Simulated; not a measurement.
## CsCaH3 (Pm-3m): what size, symmetry and threads cost in G0W0

How does the cost of G0W0 grow with the cell? The test case is CsCaH3 (Pm-3m).

Main program and level: unnamed code; G0W0 on LDA, plane waves, PAW.

### Step 1. Set-up

It takes space group Pm-3m (No. 221, cubic). The conventional cell has a = 4.621 Å, b = 4.621 Å, c = 4.621 Å, α = 90.00°, β = 90.00°, γ = 90.00°. Cs has 12 H at 3.27 Å nearest. Nearest to Ca lie 6 H at 2.31 Å. H has 2 Ca at 2.31 Å and 8 H at 3.27 Å and 4 Cs at 3.27 Å nearest. Farther neighbours are not listed.

The cell and positions are those that the Materials Project relaxed with its own functionals (PBE, PBE+U or r2SCAN), kept fixed. Spin-orbit coupling is left out unless a step names it. The default PAW set here is soft_2. Its files were made with PBE.

### Step 2. 5 atoms (1×1×1 cells), 2×2×2 mesh

G0W0 replaces the xc potential by the self-energy, built once from these orbitals. Only a window of levels is corrected, while the sums run over the empty bands that the input names.

The input, input.yaml:

```yaml
crystal:
  lattice:
    - [4.621186, 0.0, 0.0]
    - [0.0, 4.621186, 0.0]
    - [0.0, 0.0, 4.621186]
  atoms:
    - { symbol: Cs, position: [0.0, 0.0, 0.0] }
    - { symbol: Ca, position: [0.5, 0.5, 0.5] }
    - { symbol: H, position: [0.5, 0.0, 0.5] }
    - { symbol: H, position: [0.0, 0.5, 0.5] }
    - { symbol: H, position: [0.5, 0.5, 0.0] }
kpoints:
  mp_grid: { grid: [2, 2, 2] }
hamiltonian:
  xc: lda
scf:
  occupations: { method: fixed }
gw:
  n_empty_bands: 104
  ecut_chi: 60.0
  qp_bands: [v1, c1]
  qp_kpoints: band_edges
  screening: { model: contour_deformation }
```

Started as:

```console
dft run input.yaml --threads 16 --pin off --max-ram 36864MiB --backend cpu --events-out ev --progress --plain --runs-dir out
```

Numbers of over 12 decimals in the logs are rounded to 6 here.

What it wrote:

```text
Engine: dft, aarch64-unknown-linux-gnu
Pseudopotentials: kind: paw
Pseudopotential: Cs, paw, valence charge 9, recommended cutoff 420 eV (normal), Cs.paw
Pseudopotential: Ca, paw, valence charge 10, recommended cutoff 420 eV (normal), Ca.paw
Pseudopotential: H, paw, valence charge 1, recommended cutoff 420 eV (normal), H.paw
Functional definition: SPW92
  exchange = slater_x
  correlation = pw_c
Crystal: 5 atoms, lattice volume = 98.687 Å³
Basis set: ecut = 420 eV, 1935 PW (Γ)
Bands: 16, of which v1, the nominal top of the filled ones, is band 11 counted from 1 (10 counted from 0)
Symmetry: 48 space group operations
Space group: Pm-3m (ITA 221), of the structure as read, at distance tolerance 4.6e-5 Å
k-points: 4 of 8
Non-local potential: Cs, projectors of the file, l = 0: 3, l = 1: 2, l = 2: 2, l = 3: 2
Non-local potential: Ca, projectors of the file, l = 0: 3, l = 1: 2, l = 2: 2
Non-local potential: H, projectors of the file, l = 0: 2, l = 1: 1
PAW form: soft (Blöchl's): semilocal exchange-correlation on the pseudo side does not see the compensation charge
PAW frozen core: Cs, regenerated for the run's functional, and the local potential with it (the file was generated under x = pbe(κ = 0.804, μ = 0.219515), c = pbe(β = 0.066725))
PAW frozen core: Ca, regenerated for the run's functional, and the local potential with it (the file was generated under x = pbe(κ = 0.804, μ = 0.219515), c = pbe(β = 0.066725))
PAW one-centre angular grid: Cs, 194 points (default); XC on 64 Gauss nodes
PAW one-centre angular grid: Ca, 110 points (default); XC on 64 Gauss nodes
PAW one-centre angular grid: H, 110 points (default); XC on 64 Gauss nodes
Initial density: superposition of atomic densities (neutral atoms: chi_scale 0, normalization atom), corrected by the library's trained network
Initial wavefunctions: pseudopotential atomic-orbital guess
Functional: x = slater, c = lda
SCF iter   1: F=—  HF=-7326.443613 eV  |F-HF|=—  |Δ(HF+E_count)|=         —  Δρ=9.24e-3  dr2=7.54e-2  ethr=1.77e-3  ⟨swp⟩=4.8  Hψ=309  notcnv=0  defer=8
preconditioner: auto → Resta (q_TF=auto, 2.124 Å⁻¹)  ε∞=3.2  [insulator: Δε(μ)=2.636 eV  Ē_g=8.757 eV  n_scr=18 (ndim 8)  ℏωp=12.9 eV  f_vac=0.000  ε∞_Penn≈3.2]
SCF iter   2: F=—  HF=-7326.421207 eV  |F-HF|=—  |Δ(HF+E_count)|=   2.24e-2  Δρ=3.86e-3  dr2=1.39e-2  ethr=3.43e-4  ⟨swp⟩=1.5  Hψ=99  notcnv=0  defer=7
SCF iter   3: F=—  HF=-7326.416559 eV  |F-HF|=—  |Δ(HF+E_count)|=   4.65e-3  Δρ=4.23e-4  dr2=1.35e-4  ethr=6.34e-5  ⟨swp⟩=2.2  Hψ=98  notcnv=0  defer=9
SCF iter   4: F=—  HF=-7326.416541 eV  |F-HF|=—  |Δ(HF+E_count)|=   1.75e-5  Δρ=9.92e-5  dr2=6.53e-6  ethr=6.13e-7  ⟨swp⟩=2.5  Hψ=94  notcnv=0  defer=6
SCF iter   5: F=—  HF=-7326.416542 eV  |F-HF|=—  |Δ(HF+E_count)|=   8.64e-7  Δρ=2.88e-5  dr2=4.39e-7  ethr=2.97e-8  ⟨swp⟩=2.5  Hψ=103  notcnv=0  defer=4
SCF iter   6: F=-7326.416542 eV  HF=-7326.416542 eV  |F-HF|=1.58e-9  |Δ(HF+E_count)|=   1.49e-7  Δρ=2.82e-6  dr2=9.21e-9  ethr=4.55e-10  ⟨swp⟩=8.2  Hψ=289  notcnv=0
SCF 1 converged in 6 iterations: F = -7326.416542 eV  dr2 = 9.21e-9
[...]
NSCF: frozen V_eff on 4 k-points
G₀W₀ screening: q 1/4
[... further progress lines ...]
SCF converged after 6 iterations
Free energy (F): -7326.416542 eV
Harris-Foulkes:  -7326.416542 eV  (|F-HF|=1.58e-9)
Internal energy: -7326.416542 eV  (E = F + TS)
E sigma→0 (E₀):  -7326.416542 eV
Fermi energy:    2.802631 eV
--- Per-component energies (eV) ---
  E_band       = -222.818612
  E_kinetic    = 457.727884
  E_local      = -1101.105783  (includes V_loc(G=0)·N_el)
  E_nonlocal   = 103.143570
  E_hartree    = 369.262939
  E_xc         = -334.008300
  E_vxc        = -330.528507  (∫ρ·V_xc dr)
  E_paw        = -5720.294474  (= ΣΔE_a)
  E_vpaw       = -90.580906  (= ΣTr[D̂ρ^β])
  E_aug_tail   = -0.003281  (compensation charges beyond the density's cutoff)
  E_ewald      = -1101.692819
  E_core_change = 0.553722  (= ΣΔE_core)
  E_smearing   = -0.000000  (= −TS)
  E_closure    = 0.000000  (closes the sum)
  Σ components = -7326.416542   (vs F -7326.416542, Δ=0.00e0)
--- Band table (eV) ---
  k-point 0: bands = [... 7 lower, -4.0475, -0.0122, 2.1285, 2.1285, 8.1122, 8.1122, 8.1122, 9.1066, ... 1 higher]
  k-point 1: bands = [... 7 lower, -4.0130, 1.5622, 1.9145, 2.4005, 7.5010, 7.8866, 7.8866, 8.1828, ... 1 higher]
  k-point 2: bands = [... 7 lower, -3.9656, 1.3031, 2.8026, 2.8026, 5.5892, 6.9980, 6.9980, 7.7892, ... 1 higher]
  k-point 3: bands = [... 7 lower, -4.3485, 2.1970, 2.1970, 2.1970, 7.2214, 7.2214, 7.2214, 7.5349, ... 1 higher]
--- G₀W₀: contour deformation, 6 samples at zero and on the imaginary axis and 1 off it, 8 q-points, 104 empty bands' worth ---
  eigenvalues of the whole cell's RPA ε∞ on this k-mesh (on a slab, of 1 + 4πα/V) = 4.3995, 4.3995, 4.3995; static W/v taken at q = 0 is 0.227296
  bands read: the sum over 115 bands ends inside a degenerate multiplet in 1 slot, whose members it reads at an even weight; the widest, k=2: bands 115 to 116 (counted from 1) at 1/2 each
  gw.qp_kpoints: band_edges: 4 of 4 stored k-points solved, in 1 pass; an edge of the gap read off the rows below is read off those points alone
  `?` marks the rows in doubt; gw_qp.tsv's column doubts and the gw_qp event give each row's grounds
    ik  band        ε_KS         Σx   Σc(E_QP)       V_xc       Z   E_QP_lin       E_QP  E_QP is
     0    11      2.1285   -14.0551     2.5321   -10.6303  0.7369     1.2126     1.2358  root
     0    12      8.1122    -6.4393    -5.4685   -13.8200  0.7431    10.1935    10.0244  root ?
     1    11      2.4005   -14.3986     2.5465   -10.9582  0.7372     1.4840     1.5067  root
     1    12      7.5010    -3.7849    -3.8825    -8.4571  0.7787     8.3149     8.2907  root
     2    11      2.8026   -15.1802     2.7064   -11.4318  0.7447     1.7297     1.7605  root
     2    12      5.5892    -4.5203    -3.9891    -9.5916  0.7839     6.7026     6.6714  root
     3    11      2.1970   -14.2408     2.7625   -10.4025  0.7388     1.0862     1.1213  root
     3    12      7.2214    -6.2943    -4.7131   -12.6212  0.7622     8.9295     8.8351  root
```

It took 1.1 s on 16 threads of Arm Neoverse V1, shared host; peak memory 0.41 GiB.

Numbers from this step:

```
bands summed                                 : 115
RPA ε∞ on this mesh (eigenvalues)            : 4.400, 4.400, 4.400
plane waves in the screening matrix          : 93
q-points in the mesh                         : 8
G0W0 gap on the mesh                         : 4.911 eV
k of the valence top                         : 0, -0.5, -0.5
k of the conduction bottom                   : 0, -0.5, -0.5
starting gap on the mesh                     : 2.787 eV
Z at the valence top                         : 0.7447
Z at the conduction bottom                   : 0.7839
least direct G0W0 gap on the computed points : 4.911 eV
```

The gap on the mesh goes from 2.79 eV to 4.91 eV, a correction of +2.12 eV. Between the two edge states, bare exchange in place of the xc potential would open the gap by 8.82 eV, and correlation takes back 6.70 eV.

### Step 3. No symmetry, 2×2×2 mesh

Edit input.yaml of step 2 so:

```diff
@@ -11,2 +11,3 @@
     - { symbol: H, position: [0.5, 0.5, 0.0] }
+  symmetry: { detect: false }
 kpoints:
```

What it wrote:

```text
[...]
Crystal: 5 atoms, lattice volume = 98.687 Å³
Basis set: ecut = 420 eV, 1935 PW (Γ)
Bands: 16, of which v1, the nominal top of the filled ones, is band 11 counted from 1 (10 counted from 0)
Symmetry: 1 space group operations
k-points: 8
[...]
SCF iter   1: F=—  HF=-7326.443648 eV  |F-HF|=—  |Δ(HF+E_count)|=         —  Δρ=9.24e-3  dr2=7.55e-2  ethr=1.77e-3  ⟨swp⟩=4.9  Hψ=619  notcnv=0  defer=14
[...]
4    11      2.4005   -14.3986     2.5465   -10.9582  0.7372     1.4840     1.5067  root
[...]
6    11      2.8026   -15.1802     2.7063   -11.4318  0.7447     1.7298     1.7605  root
     6    12      5.5892    -4.5203    -3.9891    -9.5916  0.7839     6.7026     6.6714  root
     7    11      2.1970   -14.2408     2.7625   -10.4025  0.7388     1.0862     1.1213  root
     7    12      7.2213    -6.2943    -4.7131   -12.6212  0.7622     8.9295     8.8351  root
[key lines of the parts left out:]
SCF converged after 6 iterations
Free energy (F): -7326.416542 eV
Fermi energy:    2.802637 eV
```

Run time: 1.7 s. Hardware: 16 threads; peak memory 0.57 GiB.

Numbers from this step:

| Property | Result |
| --- | --- |
| bands summed | 115 |
| RPA ε∞ on this mesh (eigenvalues) | 4.400, 4.400, 4.400 |
| plane waves in the screening matrix | 93 |
| G0W0 gap on the mesh | 4.911 eV |
| k of the valence top | -0.5, 0, -0.5 |
| k of the conduction bottom | -0.5, 0, -0.5 |
| starting gap on the mesh | 2.787 eV |
| least direct G0W0 gap on the computed points | 4.911 eV |

Against the run with 2×2×2 mesh, 104 empty bands, screening to 60 eV, the gap moves by +0.000 eV.

### Step 4. 1 thread, 2×2×2 mesh

Edit input.yaml of step 3 so:

```diff
@@ -11,3 +11,2 @@
     - { symbol: H, position: [0.5, 0.5, 0.0] }
-  symmetry: { detect: false }
 kpoints:
```

Started as:

```console
dft run input.yaml --threads 1 --pin off --max-ram 36864MiB --backend cpu --events-out ev --progress --plain --runs-dir out
```

What it wrote:

```text
[...]
Crystal: 5 atoms, lattice volume = 98.687 Å³
Basis set: ecut = 420 eV, 1935 PW (Γ)
Bands: 16, of which v1, the nominal top of the filled ones, is band 11 counted from 1 (10 counted from 0)
Symmetry: 48 space group operations
[...]
k-points: 4 of 8
[...]
1    11      2.4005   -14.3986     2.5465   -10.9582  0.7372     1.4840     1.5067  root
     1    12      7.5010    -3.7849    -3.8825    -8.4571  0.7787     8.3149     8.2907  root
     2    11      2.8026   -15.1802     2.7064   -11.4318  0.7447     1.7297     1.7605  root
     2    12      5.5892    -4.5203    -3.9891    -9.5916  0.7839     6.7026     6.6714  root
     3    11      2.1970   -14.2408     2.7625   -10.4025  0.7388     1.0862     1.1213  root
     3    12      7.2214    -6.2943    -4.7131   -12.6212  0.7622     8.9295     8.8351  root
[key lines of the parts left out:]
SCF converged after 6 iterations
Free energy (F): -7326.416542 eV
Fermi energy:    2.802631 eV
```

The job ended after 4.7 s (1 thread; peak memory 0.3 GiB).

This step gave:

| Quantity | Value |
| --- | --- |
| bands summed | 115 |
| RPA ε∞ on this mesh (eigenvalues) | 4.400, 4.400, 4.400 |
| plane waves in the screening matrix | 93 |
| G0W0 gap on the mesh | 4.911 eV |
| k of the valence top | 0, -0.5, -0.5 |
| k of the conduction bottom | 0, -0.5, -0.5 |
| starting gap on the mesh | 2.787 eV |
| least direct G0W0 gap on the computed points | 4.911 eV |

Against the run with 2×2×2 mesh, 104 empty bands, screening to 60 eV, the gap moves by +0.000 eV.

### Step 5. 2 threads, 2×2×2 mesh

input.yaml is that of step 4.

Started as:

```console
dft run input.yaml --threads 2 --pin off --max-ram 36864MiB --backend cpu --events-out ev --progress --plain --runs-dir out
```

What it wrote:

```text
[...]
Crystal: 5 atoms, lattice volume = 98.687 Å³
Basis set: ecut = 420 eV, 1935 PW (Γ)
Bands: 16, of which v1, the nominal top of the filled ones, is band 11 counted from 1 (10 counted from 0)
Symmetry: 48 space group operations
[...]
k-points: 4 of 8
[...]
1    11      2.4005   -14.3986     2.5465   -10.9582  0.7372     1.4840     1.5067  root
     1    12      7.5010    -3.7849    -3.8825    -8.4571  0.7787     8.3149     8.2907  root
     2    11      2.8026   -15.1802     2.7064   -11.4318  0.7447     1.7297     1.7605  root
     2    12      5.5892    -4.5203    -3.9891    -9.5916  0.7839     6.7026     6.6714  root
     3    11      2.1970   -14.2408     2.7625   -10.4025  0.7388     1.0862     1.1213  root
     3    12      7.2214    -6.2943    -4.7131   -12.6212  0.7622     8.9295     8.8351  root
[key lines of the parts left out:]
SCF converged after 6 iterations
Free energy (F): -7326.416542 eV
Fermi energy:    2.802631 eV
```

Elapsed: 2.7 s, on 2 threads; peak memory 0.34 GiB; 4.9 s of CPU time.

(Unchanged from step 4.)

Against the run with 2×2×2 mesh, 104 empty bands, screening to 60 eV, the gap moves by +0.000 eV.

### Step 6. 4 threads, 2×2×2 mesh

input.yaml is that of step 5.

Started as:

```console
dft run input.yaml --threads 4 --pin off --max-ram 36864MiB --backend cpu --events-out ev --progress --plain --runs-dir out
```

What it wrote:

```text
[...]
Crystal: 5 atoms, lattice volume = 98.687 Å³
Basis set: ecut = 420 eV, 1935 PW (Γ)
Bands: 16, of which v1, the nominal top of the filled ones, is band 11 counted from 1 (10 counted from 0)
Symmetry: 48 space group operations
[...]
k-points: 4 of 8
[...]
1    11      2.4005   -14.3986     2.5465   -10.9582  0.7372     1.4840     1.5067  root
     1    12      7.5010    -3.7849    -3.8825    -8.4571  0.7787     8.3149     8.2907  root
     2    11      2.8026   -15.1802     2.7064   -11.4318  0.7447     1.7297     1.7605  root
     2    12      5.5892    -4.5203    -3.9891    -9.5916  0.7839     6.7026     6.6714  root
     3    11      2.1970   -14.2408     2.7625   -10.4025  0.7388     1.0862     1.1213  root
     3    12      7.2214    -6.2943    -4.7131   -12.6212  0.7622     8.9295     8.8351  root
[key lines of the parts left out:]
SCF converged after 6 iterations
Free energy (F): -7326.416542 eV
Fermi energy:    2.802631 eV
```

Wall time 1.6 s (4 threads); peak memory 0.41 GiB; 5.2 s of CPU time.

(Unchanged from step 4.)

Against the run with 2×2×2 mesh, 104 empty bands, screening to 60 eV, the gap moves by +0.000 eV.

### Step 7. 8 threads, 2×2×2 mesh

input.yaml is that of step 6.

Started as:

```console
dft run input.yaml --threads 8 --pin off --max-ram 36864MiB --backend cpu --events-out ev --progress --plain --runs-dir out
```

What it wrote:

```text
[...]
Crystal: 5 atoms, lattice volume = 98.687 Å³
Basis set: ecut = 420 eV, 1935 PW (Γ)
Bands: 16, of which v1, the nominal top of the filled ones, is band 11 counted from 1 (10 counted from 0)
Symmetry: 48 space group operations
[...]
k-points: 4 of 8
[...]
1    11      2.4005   -14.3986     2.5465   -10.9582  0.7372     1.4840     1.5067  root
     1    12      7.5010    -3.7849    -3.8825    -8.4571  0.7787     8.3149     8.2907  root
     2    11      2.8026   -15.1802     2.7064   -11.4318  0.7447     1.7297     1.7605  root
     2    12      5.5892    -4.5203    -3.9891    -9.5916  0.7839     6.7026     6.6714  root
     3    11      2.1970   -14.2408     2.7625   -10.4025  0.7388     1.0862     1.1213  root
     3    12      7.2214    -6.2943    -4.7131   -12.6212  0.7622     8.9295     8.8351  root
[key lines of the parts left out:]
SCF converged after 6 iterations
Free energy (F): -7326.416542 eV
Fermi energy:    2.802631 eV
```

Run time: 1.2 s. Hardware: 8 threads; peak memory 0.42 GiB; 6.1 s of CPU time.

(Unchanged from step 4.)

Against the run with 2×2×2 mesh, 104 empty bands, screening to 60 eV, the gap moves by +0.000 eV.

### Step 8. 10 atoms (2×1×1 cells), 1×2×2 mesh

The input, input.yaml:

```yaml
crystal:
  lattice:
    - [9.242372, 0.0, 0.0]
    - [0.0, 4.621186, 0.0]
    - [0.0, 0.0, 4.621186]
  atoms:
    - { symbol: Cs, position: [0.0, 0.0, 0.0] }
    - { symbol: Ca, position: [0.25, 0.5, 0.5] }
    - { symbol: H, position: [0.25, 0.0, 0.5] }
    - { symbol: H, position: [0.0, 0.5, 0.5] }
    - { symbol: H, position: [0.25, 0.5, 0.0] }
    - { symbol: Cs, position: [0.5, 0.0, 0.0] }
    - { symbol: Ca, position: [0.75, 0.5, 0.5] }
    - { symbol: H, position: [0.75, 0.0, 0.5] }
    - { symbol: H, position: [0.5, 0.5, 0.5] }
    - { symbol: H, position: [0.75, 0.5, 0.0] }
kpoints:
  mp_grid: { grid: [1, 2, 2] }
hamiltonian:
  xc: lda
scf:
  occupations: { method: fixed }
gw:
  n_empty_bands: 208
  ecut_chi: 60.0
  qp_bands: [v1, c1]
  qp_kpoints: band_edges
  screening: { model: contour_deformation }
```

Started as:

```console
dft run input.yaml --threads 16 --pin off --max-ram 36864MiB --backend cpu --events-out ev --progress --plain --runs-dir out
```

What it wrote:

```text
[...]
Crystal: 10 atoms, lattice volume = 197.374 Å³
Basis set: ecut = 420 eV, 3871 PW (Γ)
Bands: 32, of which v1, the nominal top of the filled ones, is band 22 counted from 1 (21 counted from 0)
Symmetry: 32 space group operations
[...]
k-points: 3 of 4
[...]
0    22      2.4005   -14.3985     2.5466   -10.9582  0.7372     1.4841     1.5068  root
     0    23      7.5010    -3.7849    -3.8833    -8.4571  0.7787     8.3140     8.2899  root
     1    22      2.8026   -15.1802     2.7062   -11.4318  0.7447     1.7296     1.7604  root
     1    23      5.5892    -4.5203    -3.9888    -9.5916  0.7839     6.7029     6.6717  root
     2    22      2.8026   -15.1802     2.7064   -11.4318  0.7447     1.7298     1.7606  root
     2    23      5.5892    -4.5203    -3.9889    -9.5916  0.7839     6.7028     6.6716  root
[key lines of the parts left out:]
SCF converged after 6 iterations
Free energy (F): -14652.833085 eV
Fermi energy:    2.802650 eV
```

Wall time 3.2 s (16 threads); peak memory 0.82 GiB.

Numbers from this step:

| Item | Value |
| --- | --- |
| bands summed | 230 |
| RPA ε∞ on this mesh (eigenvalues) | 4.400, 4.400, 4.400 |
| plane waves in the screening matrix | 203 |
| G0W0 gap on the mesh | 4.911 eV |
| k of the valence top | 0, -0.5, -0.5 |
| k of the conduction bottom | 0, -0.5, -0.5 |
| starting gap on the mesh | 2.787 eV |
| least direct G0W0 gap on the computed points | 4.911 eV |

The gap on the mesh goes from 2.79 eV to 4.91 eV, a correction of +2.12 eV. Between the two edge states, bare exchange in place of the xc potential would open the gap by 8.82 eV, and correlation takes back 6.70 eV.

[end of part 1 of 2]

[Paths, hosts, dates, memory and timing lines, banners, echoed tables and standing remarks are left out of the program output.]

[Logs are printed without paths, hosts, clocks, repeated set-up lines and the standing remarks that a program may print on its own settings, such as how far it seeks lower states.]

[Runs of the session that timed out or met a known fault of the program may be left out.]

[Cells called generated may have been cut or substituted from an entry of the Crystallography Open Database or the Materials Project.]

[Hosts, paths, dates, database ids (printed as entryN), source tags and the programs' standing remarks are cut or masked in the printed files.]
